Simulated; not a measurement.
# GdTe: what the settings do to the optical spectrum

Aim: to see which settings the spectrum of GdTe depends on, and what each costs.

Main program and level: unnamed code; DFT, PBE, plane-wave PAW, default files, scalar-relativistic, independent-particle optical response without local fields.

## 1. The structure

The structure is hexagonal, space group P-6m2 (No. 187). The conventional cell has a = 4.142 Å, b = 4.142 Å, c = 4.105 Å, α = 90.00°, β = 90.00°, γ = 120.00°. Gd has 6 Te at 3.15 Å nearest. Te has 6 Gd at 3.15 Å nearest. Farther neighbours and most contacts between anions are not listed.

## 2. Spectrum

With the density converged, the vertical transitions are summed over the zone.

Input file input.yaml:

```yaml
crystal:
  lattice:
    - [4.1415481358, 0.0, 0.0]
    - [-2.0707740679, 3.5866858966, 0.0]
    - [0.0, 0.0, 4.10524389]
  atoms:
    - { symbol: Gd, position: [0.0, 0.0, 0.5], spin: 7.0 }
    - { symbol: Te, position: [0.6666666667, 0.3333333333, 0.0] }
magnetization:
  spin_polarized: true
kpoints:
  mp_grid: { grid: [8, 8, 7] }
scf:
  occupations: { method: fermi_dirac, width: 0.1 }
hamiltonian:
  xc: pbe
  pseudopotentials: { kind: paw }
output:
  optics:
    e_range: [0, 30]
    de: 0.05
    sigma: 0.15
    drude_damping: 0.03
    nscf_kmesh: { grid: [11, 11, 10] }
    bands: auto
```

Started as:

```bash
dft run input.yaml --threads 2 --pin off --max-ram 5120MiB --backend cpu --events-out ev --progress --plain --runs-dir out
```

Numbers of over 12 decimals in the logs are rounded to 6 here.

What it wrote:

```text
[...]
Crystal: 2 atoms, lattice volume = 60.981 Å³
Basis set: ecut = 420 eV, 1177 PW (Γ)
Bands: 25, of which v1, the nominal top of the filled ones, is band 17 counted from 1 (16 counted from 0)
[...]
Space group: P-6m2 (ITA 187), of the structure as read, at distance tolerance 3.9e-5 Å
[...]
k-points: 40 of 448 (time reversal used)
[...]
SCF 1 converged in 16 iterations: F = -16315.002172 eV  dr2 = 1.56e-12
[...]
SCF converged after 16 iterations
Magnetization: 7.6778 μB (20.8389 up, 13.1611 down)
[...]
Free energy (F): -16315.002172 eV
[...]
Fermi energy:    12.187753 eV
[...]
(head of the table of spectra)
# intraband_term = drude
# n_periodic_directions = 3
# eps1_interband_at_0(xx yy zz xy xz yz) = 20.758994 20.758994 22.310582 0.000000 0.000000 0.000000
# eps1_interband_at_0_completed(xx yy zz) = 20.773945 20.773945 22.325577
# k_sum = mesh_cells
# eps2_relative_error = 0.0050
# drude_weight_relative_error = 0.0107
# eps1_interband_at_0_relative_error = 0.0143
# f_sum_interband_n_eff(xx yy zz) = 30.418245 30.418245 30.447107
# f_sum_interband_n_eff_momentum_only(xx yy zz) = 20.128778 20.128778 20.111798
# fermi_ev = 12.186081
# fermi_mp_grid = 11 11 10
# fermi_mp_shift = 0 0 0
# occupation_method = fermi_dirac
# smearing_width_ev = 1e-1
# drude_damping_ev = 3e-2
# drude_plasma_energy_squared_ev2(xx yy zz xy xz yz) = 4.674141 4.674141 3.560703 -0.000000 0.000000 0.000000
# drude_plasma_energy_ev(xx yy zz) = 2.161976 2.161976 1.886983
# f_sum_intraband_n_eff(xx yy zz) = 0.206720 0.206720 0.157477
# f_sum_n_eff(xx yy zz) = 30.624965 30.624965 30.604583 of n_electrons = 34.000000
```

Wall time 23 min (2 threads of Arm Neoverse N1, shared host); peak memory 2.6 GiB.

Read-outs, printed or worked out from the files:

* magnetization: 7.678 μB
* absolute magnetization: 7.777 μB
* site moments: 7.164, -0.03681 μB
* main peak of the optical conductivity above 1 eV, first axis: 5.212 eV
* Drude plasma energy, first axis: 2.162 eV
* bands summed: 91
* spectra valid up to: 49.76 eV
* program's estimate of the k-sum error in Im epsilon: 0.5 %
* electrons in the f-sum: 30.62

The Im ε has structure finer than the step of the table below, so its rows give means over 1 eV, whole bins alone (the curve runs from 0.3 to 30 eV). Peaks (eV: height): E ∥ x or y 2.4: 10.3, 5.2: 14.3; E ∥ z 2.4: 15.1, 3.9: 15.1, 5.0: 14.8, 25.2: 2.07.

The Im ε by photon energy; means over each step:

| photon energy (eV) | E ∥ x or y | E ∥ z |
| --- | --- | --- |
| 1 | 4.80 | 4.60 |
| 2 | 8.51 | 9.29 |
| 3 | 7.43 | 9.84 |
| 4 | 8.36 | 12.4 |
| 5 | 12.2 | 12.9 |
| 6 | 8.14 | 9.29 |
| 7 | 4.74 | 5.92 |
| 8 | 3.59 | 2.98 |
| 9 | 2.78 | 1.99 |
| 10 | 1.77 | 1.20 |
| 11 | 1.45 | 1.19 |
| 12 | 1.02 | 0.762 |
| 13 | 0.641 | 0.596 |
| 14 | 0.572 | 0.456 |
| 15 | 0.448 | 0.279 |
| 16 | 0.355 | 0.266 |
| 17 | 0.266 | 0.194 |
| 18 | 0.172 | 0.143 |
| 19 | 0.157 | 0.104 |
| 20 | 0.143 | 0.101 |
| 21 | 0.515 | 0.367 |
| 22 | 0.597 | 0.293 |
| 23 | 0.766 | 0.704 |
| 24 | 1.20 | 1.19 |
| 25 | 1.69 | 1.87 |
| 26 | 1.54 | 1.48 |
| 27 | 0.723 | 0.734 |
| 28 | 0.449 | 0.495 |
| 29 | 0.346 | 0.348 |

## 3. Norm-conserving files

Norm-conserving potentials need a higher cutoff and treat the core region otherwise than PAW, so they check the potentials.

This step: DFT, PBE, plane waves, norm-conserving files, scalar-relativistic, independent-particle optical response without local fields.

Changes to input.yaml since step 2:

```diff
@@ -16,3 +16,3 @@
   xc: pbe
-  pseudopotentials: { kind: paw }
+  pseudopotentials: { kind: nc }
 output:
```

What it wrote:

```text
Error: no pseudopotential record for Gd at <dir> Nothing was run.
  By this build's list the table `kind: nc`, `accuracy: standard` of `hamiltonian.pseudopotentials` has no Gd in this build's library.
Fix: take Gd from another table that serves this run, or name a record of your own for Gd alone.
  `kind`, and `accuracy` or `source` (`level` with this project's own files alone, `core` of norm-conserving files with no table named), under `hamiltonian.pseudopotentials` apply to every element of the deck. For PBE this build's library has files of Gd, which may not all serve this run, under
    kind: nc       accuracy: lanthanide_3plus (`lanthanide_3plus` for 3+ ions alone)
    kind: paw      source: dft, or accuracy: standard or stringent (the limits of `source: dft`: that key's Limitations)
  To change Gd alone, name a record of the deck's `kind` under `hamiltonian.pseudopotentials.paw`, as `Gd: <path>` (`python -m dft.pseudopotential add <file.upf> <file.paw>` makes one from a UPF file).
  `python` is the interpreter of the environment that holds the engine's wheel, or a checkout's `.venv/bin/python`.
```

The job ended after 0.03 s (2 threads; peak memory 0.09 GiB).

The run ended with an error.

The program's message: “Error: no pseudopotential record for Gd at <dir> Nothing was run.”

## 4. One more variant

In this try the input is made faulty on purpose, to show what that does.

This step: DFT, PBE, plane-wave PAW, default files, scalar-relativistic, independent-particle optical response without local fields.

input.yaml, the sections that differ from step 3:

```yaml
scf:
  occupations: { method: fermi_dirac, width: 0.1 }
  max_iter: 60
hamiltonian:
  xc: pbe
  pseudopotentials: { kind: paw }
output:
  optics:
    e_range: [0, 30]
    de: 1.0
    sigma: 0.05
    drude_damping: 0.03
    nscf_kmesh: { grid: [11, 11, 10] }
    bands: auto
# crystal, magnetization, kpoints: as in step 3
```

What it wrote:

```text
Engine: dft, aarch64-unknown-linux-gnu
Pseudopotentials: kind: paw
Pseudopotential: Gd, paw, valence charge 18, recommended cutoff 420 eV (normal), Gd.paw
Pseudopotential: Te, paw, valence charge 16, recommended cutoff 420 eV (normal), Te.paw
Functional definition: PBE
  parameter kappa = 0.804
  parameter beta = 0.066725
  exchange = pbe_x(kappa = kappa, mu = beta*pi^2/3)
  correlation = pbe_c(beta = beta)
Crystal: 2 atoms, lattice volume = 60.981 Å³
Basis set: ecut = 420 eV, 1177 PW (Γ)
Bands: 25, of which v1, the nominal top of the filled ones, is band 17 counted from 1 (16 counted from 0)
Symmetry: 12 space group operations
Space group: P-6m2 (ITA 187), of the structure as read, at distance tolerance 3.9e-5 Å
Magnetic group: BNS 187.209 (UNI 1439), of the structure as read, at distance tolerance 3.9e-5 Å
k-points: 40 of 448 (time reversal used)
Non-local potential: Gd, projectors of the file, l = 0: 3, l = 1: 2, l = 2: 2, l = 3: 3
Non-local potential: Te, projectors of the file, l = 0: 2, l = 1: 2, l = 2: 2, l = 3: 2
PAW form: soft (Blöchl's): semilocal exchange-correlation on the pseudo side does not see the compensation charge
PAW one-centre angular grid: Gd, 590 points (default); XC on 64 Gauss nodes
PAW one-centre angular grid: Te, 590 points (default); XC on 64 Gauss nodes
Initial density: superposition of atomic densities (chi_scale 0.1, normalization cell, long waves kept (reshape's long-wave potential 0.00 eV rms))
Starting moments: Σ|m| = 7 μB on 1 of 2 sites
Initial wavefunctions: pseudopotential atomic-orbital guess
Functional: x = pbe(κ = 0.804, μ = 0.219515), c = pbe(β = 0.066725)
SCF iter   1: F=—  HF=-16315.855868 eV  |F-HF|=—  |Δ(HF+E_count)|=         —  Δρ=3.17e-2 (↑3.17e-2 ↓2.15e-2)  dr2=3.43e0  dr2_m=3.60e-2  M=7.091 μB ∫|m|=7.168 μB  β_m=0.30  ethr=3.10e-3  ⟨swp⟩=5.5  Hψ=8531  notcnv=0
Mixer restart at iter 1: flushing history
preconditioner: auto → Kerker (q_TF=auto, 2.475 Å⁻¹)  [metal: Δε(μ)=0.025 eV  Ē_g=6.138 eV  σ=0.100 eV  W_gap=0.06  n_scr=20 (ndim 8)  ℏωp=19.0 eV  f_vac=0.000  D(μ)=5.14/eV (n_scr^D=70)]
spin=Collinear: Kerker preconditioning applied to the charge; magnetization (m = ρ↑ − ρ↓) channel mixes plain (no charge-response kernel on spin).
SCF iter   2: F=—  HF=-16315.264754 eV  |F-HF|=—  |Δ(HF+E_count)|=   5.91e-1  Δρ=1.89e-2 (↑1.89e-2 ↓1.41e-2)  dr2=1.34e0  dr2_m=2.02e-2  M=7.164 μB ∫|m|=7.231 μB  β_m=0.43  ethr=3.10e-3  ⟨swp⟩=3.4  Hψ=4426  notcnv=0
SCF iter   3: F=—  HF=-16314.926735 eV  |F-HF|=—  |Δ(HF+E_count)|=   3.38e-1  Δρ=8.07e-3 (↑8.07e-3 ↓7.16e-3)  dr2=2.26e-1  dr2_m=9.09e-3  M=7.273 μB ∫|m|=7.339 μB  β_m=0.52  ethr=3.10e-3  ⟨swp⟩=2.9  Hψ=3210  notcnv=0
[...]
SCF iter  15: F=—  HF=-16315.002172 eV  |F-HF|=—  |Δ(HF+E_count)|=  6.18e-11  Δρ=4.45e-8 (↑3.89e-8 ↓4.45e-8)  dr2=3.78e-12  dr2_m=4.66e-13  M=7.678 μB ∫|m|=7.776 μB  β_m=0.99  ethr=1.00e-12  ⟨swp⟩=2.1  Hψ=2560  notcnv=0
SCF iter  16: F=-16315.002172 eV  HF=-16315.002172 eV  |F-HF|=0.00e0  |Δ(HF+E_count)|=    0.00e0  Δρ=5.22e-8 (↑1.05e-8 ↓5.22e-8)  dr2=1.56e-12  dr2_m=3.92e-13  M=7.678 μB ∫|m|=7.776 μB  ethr=1.00e-12  ⟨swp⟩=1.6  Hψ=4529  notcnv=0
SCF 1 converged in 16 iterations: F = -16315.002172 eV  dr2 = 1.56e-12
[...]
the search or the solves at the SCF's close seem to have found levels that the self-consistency loop had missed (the run counts 1). By its estimate they hold under 1e-12 electrons; where the run keeps them, the occupations were computed again with them
NSCF: frozen V_eff on 96 k-points
output.optics: what the bands over the 91 summed would add to eps1, eps2 and the energy-loss function is held between a lower and an upper bound (5 Lanczos steps). eps1, eps2 and their loss function (loss_summed_bands) are given on every row as the summed bands alone make them. Along an axis, on a row where the two bounds hold the loss function to about 1 % of the greater of itself and 0.5 % of |1/eps|, its cell (loss_completed) is given, with the completed eps1 and eps2 that it is formed of (a cell that is left empty reads nan in the table and null in the record). The two bounds hold it so along every axis on all 30 rows up to 30.000 eV. [rest of the remark cut]
SCF converged after 16 iterations
Magnetization: 7.6778 μB (20.8389 up, 13.1611 down)
Absolute magnetization: 7.7767 μB (∫|ρ↑−ρ↓|, with the PAW one-centre terms)
Spin contamination: 0.0184 ħ² per cell (⟨S²⟩ above its minimum at these occupations)
Per-site moments (μB) at R_I (Å): [(7.163712, 1.299914), (-0.036806, 1.299914)]
Free energy (F): -16315.002172 eV
Harris-Foulkes:  -16315.002172 eV  (|F-HF|=0.00e0)
Internal energy: -16314.920729 eV  (E = F + TS)
E sigma→0 (E₀):  -16314.961451 eV
Entropy (-TS):   -0.081443 eV (-40.721 meV/atom)
Fermi energy:    12.187753 eV
--- Per-component energies (eV) ---
  E_band       = -250.672702
  E_kinetic    = 583.379549
  E_local      = -3276.963420  (includes V_loc(G=0)·N_el)
  E_nonlocal   = -16.804224
  E_hartree    = 1652.457421
  E_xc         = -357.963714
  E_vxc        = -357.788718  (∫ρ·V_xc dr)
  E_paw        = -11114.445474  (= ΣΔE_a)
  E_vpaw       = -487.410482  (= ΣTr[D̂ρ^β])
  E_aug_tail   = -0.000178  (compensation charges beyond the density's cutoff)
  E_ewald      = -3784.580689
  E_smearing   = -0.081443  (= −TS)
  E_closure    = -0.000000  (closes the sum)
  Σ components = -16315.002172   (vs F -16315.002172, Δ=0.00e0)
--- Band table (eV; the first three rows and the last of 80) ---
  k-point 0 ↑: bands = [... 13 lower, 7.4313, 7.4412, 7.4412, 7.4630, 9.9660, 9.9660, 10.3792, 10.7106, ... 4 higher]
  k-point 1 ↑: bands = [... 13 lower, 7.4201, 7.4482, 7.4482, 7.4631, 8.9308, 10.0673, 10.0673, 11.9201, ... 4 higher]
  k-point 2 ↑: bands = [... 13 lower, 7.4151, 7.4626, 7.4626, 7.4633, 7.6697, 10.3017, 10.3017, 13.0396, ... 4 higher]
  k-point 39 ↓: bands = [... 13 lower, 12.5303, 12.5603, 12.6071, 12.6166, 12.6269, 12.6521, 12.6532, 13.6192, ... 4 higher]
```

Elapsed: 15 min, on 2 threads; peak memory 2.6 GiB.

The run was cut off at the time limit after its SCF cycle had converged; no result of it is taken.

The fault put into the input: rows far coarser than the lines (output.optics.de = 1.0 and output.optics.sigma = 0.05).

The cure is to go back to the base run's input.

## 5. Coarser mesh, 6×6×5

A change of the response mesh tests the sum over the zone.

input.yaml, the sections that differ from step 4:

```yaml
scf:
  occupations: { method: fermi_dirac, width: 0.1 }
output:
  optics:
    e_range: [0, 30]
    de: 0.05
    sigma: 0.15
    drude_damping: 0.03
    nscf_kmesh: { grid: [6, 6, 5] }
    bands: auto
# crystal, magnetization, kpoints, hamiltonian: as in step 4
```

What it wrote:

```text
[...]
Crystal: 2 atoms, lattice volume = 60.981 Å³
Basis set: ecut = 420 eV, 1177 PW (Γ)
Bands: 25, of which v1, the nominal top of the filled ones, is band 17 counted from 1 (16 counted from 0)
[...]
k-points: 40 of 448 (time reversal used)
[...]
SCF 1 converged in 16 iterations: F = -16315.002172 eV  dr2 = 1.56e-12
[...]
SCF converged after 16 iterations
Magnetization: 7.6778 μB (20.8389 up, 13.1611 down)
[...]
Free energy (F): -16315.002172 eV
[...]
Fermi energy:    12.187753 eV
[...]
(head of the table of spectra)
# intraband_term = drude
# n_periodic_directions = 3
[...]
# eps1_interband_at_0_completed(xx yy zz) = 20.744131 20.744131 22.326397
# k_sum = mesh_cells
# eps2_relative_error = 0.0006
# drude_weight_relative_error = 0.0085
# eps1_interband_at_0_relative_error = 0.0083
# f_sum_interband_n_eff(xx yy zz) = 29.918055 29.918055 29.934525
# f_sum_interband_n_eff_momentum_only(xx yy zz) = 20.038528 20.038528 20.018111
# fermi_ev = 12.186033
# fermi_mp_grid = 6 6 5
# fermi_mp_shift = 0 0 0
# occupation_method = fermi_dirac
# smearing_width_ev = 1e-1
# drude_damping_ev = 3e-2
[...]
# drude_plasma_energy_ev(xx yy zz) = 2.161956 2.161956 1.884756
# f_sum_intraband_n_eff(xx yy zz) = 0.206716 0.206716 0.157105
# f_sum_n_eff(xx yy zz) = 30.124771 30.124771 30.091630 of n_electrons = 34.000000
```

Wall time 19 min (2 threads); peak memory 1.1 GiB.

This step gave:

```
bands summed                                        : 85
spectra valid up to                                 : 45.83 eV
program's estimate of the k-sum error in Im epsilon : 0.06 %
electrons in the f-sum                              : 30.12
```

The Im ε, E ∥ x or y has structure finer than the step of the table below, so its rows give means over 1 eV, whole bins alone (the curve runs from 0.3 to 30 eV). Peaks (eV: height): base run 2.4: 10.3, 5.2: 14.3; coarser mesh, 6×6×5 2.4: 10.3, 5.2: 14.3.

The runs together, line E ∥ x or y. The Im ε, E ∥ x or y by photon energy; means over each step:

| photon energy (eV) | base run | coarser mesh, 6×6×5 |
| --- | --- | --- |
| 1 | 4.80 | 4.79 |
| 2 | 8.51 | 8.52 |
| 3 | 7.43 | 7.43 |
| 4 | 8.36 | 8.36 |
| 5 | 12.2 | 12.2 |
| 6 | 8.14 | 8.14 |
| 7 | 4.74 | 4.75 |
| 8 | 3.59 | 3.59 |
| 9 | 2.78 | 2.78 |
| 10 | 1.77 | 1.77 |
| 11 | 1.45 | 1.46 |
| 12 | 1.02 | 1.02 |
| 13 | 0.641 | 0.642 |
| 14 | 0.572 | 0.572 |
| 15 | 0.448 | 0.448 |
| 16 | 0.355 | 0.355 |
| 17 | 0.266 | 0.266 |
| 18 | 0.172 | 0.172 |
| 19 | 0.157 | 0.157 |
| 20 | 0.143 | 0.143 |
| 21 | 0.515 | 0.516 |
| 22 | 0.597 | 0.597 |
| 23 | 0.766 | 0.767 |
| 24 | 1.20 | 1.20 |
| 25 | 1.69 | 1.69 |
| 26 | 1.54 | 1.54 |
| 27 | 0.723 | 0.723 |
| 28 | 0.449 | 0.449 |
| 29 | 0.346 | 0.346 |

The conductivity's main peak above 1 eV stays at 5.21 eV and the Drude plasma energy along the first axis stays at 2.16 eV, at about the same cost.

## 6. What came out

* main peak of the optical conductivity above 1 eV, first axis: 5.21 eV
* Drude plasma energy, first axis: 2.16 eV

**Reading.** The Drude plasma energy along the first axis changes by under 1 % in “coarser mesh, 6×6×5”. Along x the bare Drude plasma energy is 2.2 eV; Re ε first rises through zero at 0.60 eV, far lower, because interband transitions screen the carriers. Im ε is 4.7 there, so the loss peak at that energy is weak. In the base run ε includes the program's bounded estimate of what the bands above those summed add. The carriers' damping of 0.03 eV is typed, not computed; at 0.8 eV the carriers give 11 % of Im ε along the first axis; the rest comes from the sum over bands, which at low energy also holds close bands and the noise of the mesh. Open f shells are treated without a Hubbard term, which puts f bands too near the Fermi level. Spin-orbit coupling is left out although heavy atoms are present. The magnetic state comes from one start and need not be the lowest. The Fermi-Dirac width of 0.1 eV acts as an electron temperature of 1200 K in the carriers' term. Besides steps told in other documents, this task had 1 step that the program refused or didn't finish and 1 step that ran out of time; those not told in a step above aren't shown.

[Logs are printed without paths, hosts, clocks, repeated set-up lines and the standing remarks that a program may print on its own settings, such as how far it seeks lower states.]

[Hosts, paths, dates, database ids (printed as entryN), source tags and the programs' standing remarks are cut or masked in the printed files.]
